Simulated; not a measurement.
**What other settings do to the phonons of Cs (Im-3m, 1 atom in the cell)**

Which inputs matter for the phonons of Cs (Im-3m, 1 atom in the cell), and which break the run?

Calculated with an electronic-structure code; DFT PBEsol, scalar-relativistic, plane waves, PAW; PAW set soft_1.

## (1) The structure

The structure is cubic, space group Im-3m (No. 229). Conventional cell: a = 6.010 Å, b = 6.010 Å, c = 6.010 Å, α = 90.00°, β = 90.00°, γ = 90.00°.

## (2) Phonons on a q mesh

The cell comes from relaxations at this level that are not shown. Stability and thermal properties need the whole zone. Linear response on a 4×4×4 q mesh gives force constants as far as a supercell of that size would.

input.yaml reads:

```yaml
crystal:
  lattice:
    - [-3.0049432549, 3.0049432549, 3.0049432549]
    - [3.0049432549, -3.0049432549, 3.0049432549]
    - [3.0049432549, 3.0049432549, -3.0049432549]
  atoms:
    - { symbol: Cs, position: [0.0, 0.0, 0.0] }
kpoints:
  mp_grid: { grid: [12, 12, 12] }
hamiltonian:
  xc: pbesol
  pseudopotentials: { kind: paw, paw: { folder: soft_1 }, xc_functional: pbe }
scf:
  occupations: { method: methfessel_paxton, width: 0.2 }
output:
  eigenvalues: true
phonons:
  method: dfpt
  qmesh: [4, 4, 4]
  temperatures: { t_max: 1000, t_step: 50 }
  qpath:
    path:
      - [[0.0, 0.0, 0.0], [0.5, -0.5, 0.5], [0.0, 0.0, 0.5], [0.0, 0.0, 0.0], [0.25, 0.25, 0.25], [0.5, -0.5, 0.5]]
      - [[0.25, 0.25, 0.25], [0.0, 0.0, 0.5]]
    npoints: 10
```

Launch:

```console
$ dft run input.yaml --threads 4 --pin off --max-ram 10240MiB --backend cpu --events-out ev --progress --plain --runs-dir out
```

Numbers of over 12 decimals in the logs are rounded to 6 here.

Output:

```text
Engine: dft, x86_64-unknown-linux-gnu
Pseudopotentials: kind: paw
Pseudopotential: Cs, paw, valence charge 9, recommended cutoff 420 eV (normal), soft_1/Cs.paw
Functional definition: PBEsol
  exchange = pbesol_x
  correlation = pbesol_c
Crystal: 1 atoms, lattice volume = 108.535 Å³
Basis set: ecut = 420 eV, 2123 PW (Γ), exchange–correlation on 72×72×72 points (8 copies of the dense FFT grid, shifted against one another)
Bands: 9, of which v1, the nominal top of the filled ones, is band 5 counted from 1 (4 counted from 0)
Symmetry: 48 space group operations
k-points: 72 of 1728
Non-local potential: Cs, projectors of the file, l = 0: 3, l = 1: 2, l = 2: 2, l = 3: 2
PAW form: soft (Blöchl's): semilocal exchange-correlation on the pseudo side does not see the compensation charge
PAW frozen core: Cs, regenerated for the run's functional, and the local potential with it (the file was generated under x = pbe(κ = 0.804, μ = 0.219515), c = pbe(β = 0.066725))
PAW one-centre angular grid: Cs, 194 points (default); XC on 64 Gauss nodes
Initial density: superposition of atomic densities (chi_scale 0.1, normalization cell)
Initial wavefunctions: pseudopotential atomic-orbital guess
Functional: x = pbesol(κ = 0.804, μ = 0.123457), c = pbesol(β = 0.046)
SCF iter   1: F=—  HF=-5585.937919 eV  |F-HF|=—  |Δ(HF+E_count)|=         —  Δρ=6.55e-3  dr2=3.26e-2  ethr=3.10e-3  ⟨swp⟩=5.8  Hψ=4898  notcnv=0
preconditioner: auto → Kerker (q_TF=auto, 1.802 Å⁻¹)  [metal: Δε(μ)=0.047 eV  Ē_g=2.775 eV  σ=0.200 eV  W_gap=0.20  n_scr=12 (ndim 8)  ℏωp=3.6 eV  f_vac=0.001  D(μ)=1.50/eV (n_scr^D=12)]
SCF iter   2: F=—  HF=-5585.929570 eV  |F-HF|=—  |Δ(HF+E_count)|=   8.35e-3  S|Δr|=    0.00e0  Δρ=3.63e-3  dr2=1.43e-2  ethr=3.62e-4  ⟨swp⟩=1.0  Hψ=1224  notcnv=0
SCF iter   3: F=—  HF=-5585.924477 eV  |F-HF|=—  |Δ(HF+E_count)|=   5.09e-3  S|Δr|=    0.00e0  Δρ=7.49e-4  dr2=8.99e-4  ethr=1.59e-4  ⟨swp⟩=2.6  Hψ=961  notcnv=0
SCF iter   4: F=—  HF=-5585.924633 eV  |F-HF|=—  |Δ(HF+E_count)|=   1.56e-4  S|Δr|=    0.00e0  Δρ=1.67e-4  dr2=3.35e-5  ethr=9.99e-6  ⟨swp⟩=2.0  Hψ=974  notcnv=0
SCF iter   5: F=—  HF=-5585.924634 eV  |F-HF|=—  |Δ(HF+E_count)|=   9.28e-7  S|Δr|=    0.00e0  Δρ=3.74e-5  dr2=2.49e-6  ethr=3.73e-7  ⟨swp⟩=2.6  Hψ=989  notcnv=0
SCF iter   6: F=—  HF=-5585.924636 eV  |F-HF|=—  |Δ(HF+E_count)|=   1.39e-6  S|Δr|=    0.00e0  Δρ=1.00e-5  dr2=2.13e-7  ethr=2.77e-8  ⟨swp⟩=2.5  Hψ=980  notcnv=0
SCF iter   7: F=—  HF=-5585.924636 eV  |F-HF|=—  |Δ(HF+E_count)|=   1.96e-7  S|Δr|=    0.00e0  Δρ=1.45e-6  dr2=3.55e-9  ethr=2.37e-9  ⟨swp⟩=2.6  Hψ=926  notcnv=0
SCF iter   8: F=—  HF=-5585.924636 eV  |F-HF|=—  |Δ(HF+E_count)|=   7.10e-9  S|Δr|=    0.00e0  Δρ=3.35e-7  dr2=1.69e-10  ethr=3.94e-11  ⟨swp⟩=2.8  Hψ=926  notcnv=0
SCF iter   9: F=-5585.924636 eV  HF=-5585.924636 eV  |F-HF|=2.73e-12  |Δ(HF+E_count)|=  2.44e-10  S|Δr|=    0.00e0  Δρ=2.97e-8  dr2=9.82e-13  ethr=1.00e-12  ⟨swp⟩=4.2  Hψ=2890  notcnv=0
SCF 1 converged in 9 iterations: F = -5585.924636 eV  dr2 = 9.82e-13
  greatest PAW one-centre occupation: 0.931 electrons in one spin orbital (limit 2), on the Cs atom at site 0 (counted from 0), in its partial waves of l = 0
NSCF: frozen V_eff on 72 k-points
NSCF: frozen V_eff on 163 k-points
DFPT response loops at q = (0, 0, 0) (fractional): preconditioner auto → Kerker (q_TF=auto, 1.802 Å⁻¹) (partly filled bands, converged f_vac=0.001); β = 1.00, the filter's whole step (`scf.mixing.beta` (0.50) is not read by the response loops under this deck's `scf.mixing.preconditioner`; to damp them name `kerker` or `kerker_dos`, under which they read `scf.mixing.beta`, and type it under 1.00, their step now; both keys bind the ground state too); Broyden in place of MSR1
NSCF: frozen V_eff on 1872 k-points
DFPT response loops at q = (0, 0, 0.25) (fractional): mixed as the last ones told, above
NSCF: frozen V_eff on 952 k-points
DFPT response loops at q = (0, 0, -0.5) (fractional): mixed as the last ones told, above
NSCF: frozen V_eff on 3456 k-points
DFPT response loops at q = (0, 0.25, 0.25) (fractional): mixed as the last ones told, above
NSCF: frozen V_eff on 524 k-points
DFPT response loops at q = (0.25, 0.25, 0.25) (fractional): mixed as the last ones told, above
NSCF: frozen V_eff on 1020 k-points
DFPT response loops at q = (0.25, 0.25, -0.25) (fractional): mixed as the last ones told, above
NSCF: frozen V_eff on 1872 k-points
DFPT response loops at q = (0.25, -0.5, -0.5) (fractional): mixed as the last ones told, above
NSCF: frozen V_eff on 326 k-points
DFPT response loops at q = (-0.5, -0.5, -0.5) (fractional): mixed as the last ones told, above
SCF converged after 9 iterations
Stability not checked: this state was not tested for a lower state beside it, because cold or Methfessel-Paxton smearing, or corrected tetrahedra, fill the levels in a way that the test cannot read (fill_not_monotonic; see scf.lower_state_search)
Free energy (F): -5585.924636 eV
Harris-Foulkes:  -5585.924636 eV  (|F-HF|=2.73e-12)
Internal energy: -5585.921225 eV  (E = F + TS)
E sigma→0 (E₀):  -5585.923783 eV
Entropy (-TS):   -0.003411 eV (-3.411 meV/atom)
Fermi energy:    2.411707 eV
--- Per-component energies (eV) ---
  E_band       = -90.078762
  E_kinetic    = 142.713463
  E_local      = -378.447821  (includes V_loc(G=0)·N_el)
  E_nonlocal   = 23.850401
  E_hartree    = 132.810217
  E_xc         = -176.659447
  E_vxc        = -135.568555  (∫ρ·V_xc dr)
  E_paw        = -4977.189308  (= ΣΔE_a)
  E_vpaw       = -8.246667  (= ΣTr[D̂ρ^β])
  E_aug_tail   = -0.000004  (compensation charges beyond the density's cutoff)
  E_ewald      = -353.142891
  E_core_change = 0.144164  (= ΣΔE_core)
  E_smearing   = -0.003411  (= −TS)
  E_closure    = 0.000000  (closes the sum)
  Σ components = -5585.924636   (vs F -5585.924636, Δ=0.00e0)
--- Band table (eV; the first three rows and the last of 72) ---
  k-point 0: bands = ["-21.4085", "-8.1114", "-8.1114", "-8.1114", "0.6677", "4.9447", "4.9447", "4.9447", "5.8609"]
  k-point 1: bands = ["-21.4080", "-8.1232", "-8.1152", "-8.1114", "0.7495", "4.8535", "4.8693", "5.0260", "5.7107"]
  k-point 2: bands = ["-21.4063", "-8.1550", "-8.1254", "-8.1115", "0.9861", "4.5731", "4.6421", "5.2672", "5.6146"]
  k-point 71: bands = ["-21.3928", "-8.2306", "-8.2306", "-8.2306", "3.0204", "3.0204", "5.5411", "5.5411", "5.5411"]
--- Phonons (Γ-DFPT): 1 representative perturbation + reference (Σ response iterations 3) ---
  ASR residual: 1.542e-5 → 0.000e0 eV/Å²; symmetrization residual: 2.425e-12 eV/Å²
  ASR residual per site (eV/Å²): 1.54e-5
  Γ frequencies (cm⁻¹): 0.00 0.00 0.00
--- Phonons (arbitrary-q DFPT): 8 irreducible q on the 4×4×4 mesh ---
  q = [0.0000, 0.0000, 0.0000] (star 1, of the zone-centre solve; hermiticity 3.32e-9, symmetrization 1.57e-7): -0.00 -0.00 0.00
  q = [0.0000, 0.0000, 0.2500] (star 12, 2 solved perturbations in 1446 linear systems a pass and spin channel, the states on 936 of 1728 k-point pairs; hermiticity 1.44e-12, symmetrization 4.74e-12): 5.06 15.59 25.10
  q = [0.0000, 0.0000, -0.5000] (star 6, 2 solved perturbations in 756 linear systems a pass and spin channel, the states on 476 of 1728 k-point pairs; hermiticity 1.43e-8, symmetrization 3.76e-9): 6.90 22.19 37.41
  q = [0.0000, 0.2500, 0.2500] (star 24, 2 solved perturbations in 2664 linear systems a pass and spin channel, the states on 1728 of 1728 k-point pairs; hermiticity 4.59e-7, symmetrization 1.36e-12): 13.71 25.70 33.83
  q = [0.2500, 0.2500, 0.2500] (star 2, 1 solved perturbation on 262 of 1728 k-point pairs; hermiticity 3.54e-13, symmetrization 1.73e-12): 27.76 27.76 27.76
  q = [0.2500, 0.2500, -0.2500] (star 6, 2 solved perturbations in 804 linear systems a pass and spin channel, the states on 510 of 1728 k-point pairs; hermiticity 5.34e-13, symmetrization 6.02e-13): 23.14 23.14 25.65
  q = [0.2500, -0.5000, -0.5000] (star 12, 2 solved perturbations in 1446 linear systems a pass and spin channel, the states on 936 of 1728 k-point pairs; hermiticity 4.87e-8, symmetrization 2.40e-8): 23.66 28.90 35.64
  q = [-0.5000, -0.5000, -0.5000] (star 1, 1 solved perturbation on 163 of 1728 k-point pairs; hermiticity 5.28e-8, symmetrization 2.64e-8): 34.31 34.31 34.31
  sum rule: each row above includes the acoustic sum rule's correction from the zone centre's row sums; it moved no ω² by more than (0.18 cm⁻¹)²
  mesh force constants: q→R imaginary residual 0.00e0; ASR residual 1.542e-5 → 0.000e0 eV/Å²; symmetrization residual 1.110e-16 eV/Å²
  interpolated dispersion: 62 rows × 3 modes
  density of states and harmonic sums: on the 16×16×16 q-mesh, interpolated from the force constants of a 4×4×4 supercell (no non-analytic term)
  largest difference from the sums on the solved wave vectors: F 1.14e-2 eV, S 1.53e-5 and C_V 3.98e-6 eV/K
  zero-point energy: 0.004366 eV/cell   skipped modes (ω ≤ 0): 3   left out of the sums: 2.44e-4 of the cell's modes: C_V's classical limit lies that fraction below 3 k_B per atom; for a crystal, a wire or a layer, F and S can be off by more, and a phonons.interpolated_qmesh denser along its periods is the remedy for the sampling
```

Elapsed: 2.2 min, on 4 threads of Intel Xeon Platinum 8488C (Sapphire Rapids), shared host; peak memory 3.9 GiB; 8.1 min of CPU time.

In the SCF lines HF is the Harris–Foulkes energy and dr2 the Hartree energy of the density residual, in eV; the loop may stop once dr2 is under the threshold and the program's other checks hold. Hψ counts applications of the Hamiltonian.

This step gave:

```
volume per atom                                         : 108.5 Å³
gap on the k-mesh                                       : 0 eV
sum-rule residual before enforcement                    : 1.54e-5 eV/Å²
lowest frequency on the path                            : 0 cm⁻¹
highest frequency on the path or at a solved wavevector : 37.41 cm⁻¹
mean frequency                                          : 23.5 cm⁻¹
Debye temperature (second moment)                       : 47 K
logarithmic mean frequency                              : 21.4 cm⁻¹
lowest mode on the q mesh (acoustic modes at Γ apart)   : 5.06 cm⁻¹
zero-point energy per atom                              : 4.37 meV
heat capacity at 300 K                                  : 24.91 J/(mol atoms K)
vibrational entropy at 300 K                            : 81.72 J/(mol atoms K)
```

Frequencies (cm⁻¹) solved at each irreducible wavevector; negative means imaginary. Frequencies by wavevector, by row:

```tsv
q in reciprocal lattice units	star	mode 1	mode 2	mode 3
0 0 0	1	0	0	0
0 0 0.25	12	5.1	15.6	25.1
0 0 -0.5	6	6.9	22.2	37.4
0 0.25 0.25	24	13.7	25.7	33.8
0.25 0.25 0.25	2	27.8	27.8	27.8
0.25 0.25 -0.25	6	23.1	23.1	25.6
0.25 -0.5 -0.5	12	23.7	28.9	35.6
-0.5 -0.5 -0.5	1	34.3	34.3	34.3
```

Symmetry leaves 8 wavevectors to solve. The lowest mode among them, the acoustic zeros apart, lies at q = (0, 0, 0.25) and is real, 5.1 cm⁻¹.

## (3) Test: Fermi-Dirac smearing 0.25 eV

The change under test: Fermi-Dirac smearing 0.25 eV. Smearing changes how the states near the Fermi level or the gap screen a displacement. Against the base run the input also has a 2×2×2 q mesh.

Edit input.yaml of step 2 so:

```diff
@@ -13,3 +13,3 @@
 scf:
-  occupations: { method: methfessel_paxton, width: 0.2 }
+  occupations: { method: fermi_dirac, width: 0.25 }
 output:
@@ -18,3 +18,3 @@
   method: dfpt
-  qmesh: [4, 4, 4]
+  qmesh: [2, 2, 2]
   temperatures: { t_max: 1000, t_step: 50 }
```

Output:

```text
band count auto-derived: 10 (N_el = 9.0; filled up to band 5; 9 by the electrons, moments and atoms)
[...]
Crystal: 1 atoms, lattice volume = 108.535 Å³
Basis set: ecut = 420 eV, 2123 PW (Γ), exchange–correlation on 72×72×72 points (8 copies of the dense FFT grid, shifted against one another)
Bands: 10, of which v1, the nominal top of the filled ones, is band 5 counted from 1 (4 counted from 0)
[... 1 set-up line as in the run before ...]
k-points: 72 of 1728
[...]
SCF iter   1: F=—  HF=-5586.060512 eV  |F-HF|=—  |Δ(HF+E_count)|=         —  Δρ=6.55e-3  dr2=3.17e-2  ethr=3.10e-3  ⟨swp⟩=5.5  Hψ=5205  notcnv=0
[...]
SCF iter   9: F=-5586.047585 eV  HF=-5586.047585 eV  |F-HF|=2.73e-12  |Δ(HF+E_count)|=  2.62e-10  Δρ=3.42e-8  dr2=1.32e-12  ethr=1.00e-12  ⟨swp⟩=4.1  Hψ=3341  notcnv=0
SCF 1 converged in 9 iterations: F = -5586.047585 eV  dr2 = 1.32e-12
[...]
NSCF: frozen V_eff on 72 k-points
[...]
SCF converged after 9 iterations
Free energy (F): -5586.047585 eV
[...]
Internal energy: -5585.809846 eV  (E = F + TS)
E sigma→0 (E₀):  -5585.928716 eV
Entropy (-TS):   -0.237739 eV (-237.739 meV/atom)
Fermi energy:    2.346735 eV
[...]
--- Band table (eV; the first three rows and the last of 72) ---
[...]
ASR residual: 2.434e-4 → 0.000e0 eV/Å²; symmetrization residual: 6.442e-13 eV/Å²
  ASR residual per site (eV/Å²): 2.43e-4
  Γ frequencies (cm⁻¹): 0.00 0.00 0.00
--- Phonons (arbitrary-q DFPT): 3 irreducible q on the 2×2×2 mesh ---
[...]
interpolated dispersion: 62 rows × 3 modes
[...]
```

It took 25 s on 4 threads; peak memory 1.6 GiB; 89 s of CPU time.

Numbers from this step:

```
sum-rule residual before enforcement                    : 2.43e-4 eV/Å²
highest frequency on the path or at a solved wavevector : 36 cm⁻¹
mean frequency                                          : 23.2 cm⁻¹
Debye temperature (second moment)                       : 46 K
logarithmic mean frequency                              : 21.3 cm⁻¹
lowest mode on the q mesh (acoustic modes at Γ apart)   : 7.81 cm⁻¹
zero-point energy per atom                              : 4.31 meV
vibrational entropy at 300 K                            : 81.81 J/(mol atoms K)
```

Frequencies (cm⁻¹) solved at each irreducible wavevector; negative means imaginary. Frequencies by wavevector, by row:

```tsv
q in reciprocal lattice units	star	mode 1	mode 2	mode 3
0 0 0	1	0	0	0
0 0 -0.5	6	7.8	22.4	36
-0.5 -0.5 -0.5	1	33.7	33.7	33.7
```

With Fermi-Dirac smearing 0.25 eV the modes at the wavevectors that both meshes hold move by up to 1.4 cm⁻¹.

## (4) Test: Gaussian smearing 0.3 eV

The change under test: Gaussian smearing 0.3 eV. Smearing changes how the states near the Fermi level or the gap screen a displacement. Against the base run the input also has a 2×2×2 q mesh.

Edit input.yaml of step 3 so:

```diff
@@ -13,3 +13,3 @@
 scf:
-  occupations: { method: fermi_dirac, width: 0.25 }
+  occupations: { method: gaussian, width: 0.3 }
 output:
```

Output:

```text
[...]
Crystal: 1 atoms, lattice volume = 108.535 Å³
Basis set: ecut = 420 eV, 2123 PW (Γ), exchange–correlation on 72×72×72 points (8 copies of the dense FFT grid, shifted against one another)
Bands: 9, of which v1, the nominal top of the filled ones, is band 5 counted from 1 (4 counted from 0)
[... 1 set-up line as in the run before ...]
k-points: 72 of 1728
[...]
SCF iter   1: F=—  HF=-5585.966978 eV  |F-HF|=—  |Δ(HF+E_count)|=         —  Δρ=6.55e-3  dr2=3.23e-2  ethr=3.10e-3  ⟨swp⟩=5.0  Hψ=4637  notcnv=0
[...]
SCF iter   9: F=-5585.953711 eV  HF=-5585.953711 eV  |F-HF|=4.55e-12  |Δ(HF+E_count)|=  2.46e-10  Δρ=3.11e-8  dr2=1.10e-12  ethr=1.00e-12  ⟨swp⟩=4.2  Hψ=2922  notcnv=0
SCF 1 converged in 9 iterations: F = -5585.953711 eV  dr2 = 1.10e-12
[...]
SCF converged after 9 iterations
Free energy (F): -5585.953711 eV
[...]
Internal energy: -5585.898640 eV  (E = F + TS)
E sigma→0 (E₀):  -5585.926175 eV
Entropy (-TS):   -0.055071 eV (-55.071 meV/atom)
Fermi energy:    2.398746 eV
[...]
--- Band table (eV; the first three rows and the last of 72) ---
[...]
ASR residual: 8.049e-6 → 0.000e0 eV/Å²; symmetrization residual: 9.474e-13 eV/Å²
  ASR residual per site (eV/Å²): 8.05e-6
  Γ frequencies (cm⁻¹): 0.00 0.00 0.00
--- Phonons (arbitrary-q DFPT): 3 irreducible q on the 2×2×2 mesh ---
[...]
interpolated dispersion: 62 rows × 3 modes
[...]
```

Run time: 21 s. Hardware: 4 threads; peak memory 1.5 GiB.

This step gave:

| Item | Value |
| --- | --- |
| sum-rule residual before enforcement | 8.05e-6 eV/Å² |
| highest frequency on the path or at a solved wavevector | 37.13 cm⁻¹ |
| mean frequency | 23.7 cm⁻¹ |
| Debye temperature (second moment) | 47 K |
| logarithmic mean frequency | 21.7 cm⁻¹ |
| lowest mode on the q mesh (acoustic modes at Γ apart) | 7.76 cm⁻¹ |
| zero-point energy per atom | 4.4 meV |
| vibrational entropy at 300 K | 81.39 J/(mol atoms K) |

Frequencies (cm⁻¹) solved at each irreducible wavevector; negative means imaginary. Frequencies by wavevector, by row:

```tsv
q in reciprocal lattice units	star	mode 1	mode 2	mode 3
0 0 0	1	0	0	0
0 0 -0.5	6	7.8	22.6	37.1
-0.5 -0.5 -0.5	1	34.2	34.2	34.2
```

With Gaussian smearing 0.3 eV the modes at the wavevectors that both meshes hold move by up to 0.9 cm⁻¹.

Between step 3 and this run (occupations Gaussian and smearing width 0.3 eV) the value for the highest frequency on the path or at a solved wavevector moves from 36 cm⁻¹ to 37.1 cm⁻¹ (+3 %).

## (5) Summary of results

| Item | Value |
| --- | --- |
| highest frequency, base (4×4×4) | 37.4 cm⁻¹ |
| highest frequency, Fermi-Dirac smearing 0.25 eV (2×2×2) | 36.0 cm⁻¹ |
| highest frequency, Gaussian smearing 0.3 eV (2×2×2) | 37.1 cm⁻¹ |

**Reading.** Of the tests that ran, the largest move (1.4 cm⁻¹) comes with Fermi-Dirac smearing 0.25 eV. With Fermi-Dirac smearing 0.25 eV the modes at the wavevectors that both meshes hold move by up to 1.4 cm⁻¹. With Gaussian smearing 0.3 eV the modes at the wavevectors that both meshes hold move by up to 0.9 cm⁻¹. With no gap, or one that is small against the smearing, the frequencies hang on the k mesh and the smearing, most of all near Kohn anomalies. Spin-orbit coupling is left out, which can matter for the heavy elements here. The PAW files were made for PBE and serve the other functionals too. These are harmonic frequencies at zero temperature: anharmonic shifts, linewidths and thermal expansion are left out.

[Logs are printed without paths, hosts, clocks, repeated set-up lines and the standing remarks that a program may print on its own settings, such as how far it seeks lower states.]

[Hosts, paths, dates, database ids (printed as entryN), source tags and the programs' standing remarks are cut or masked in the printed files.]
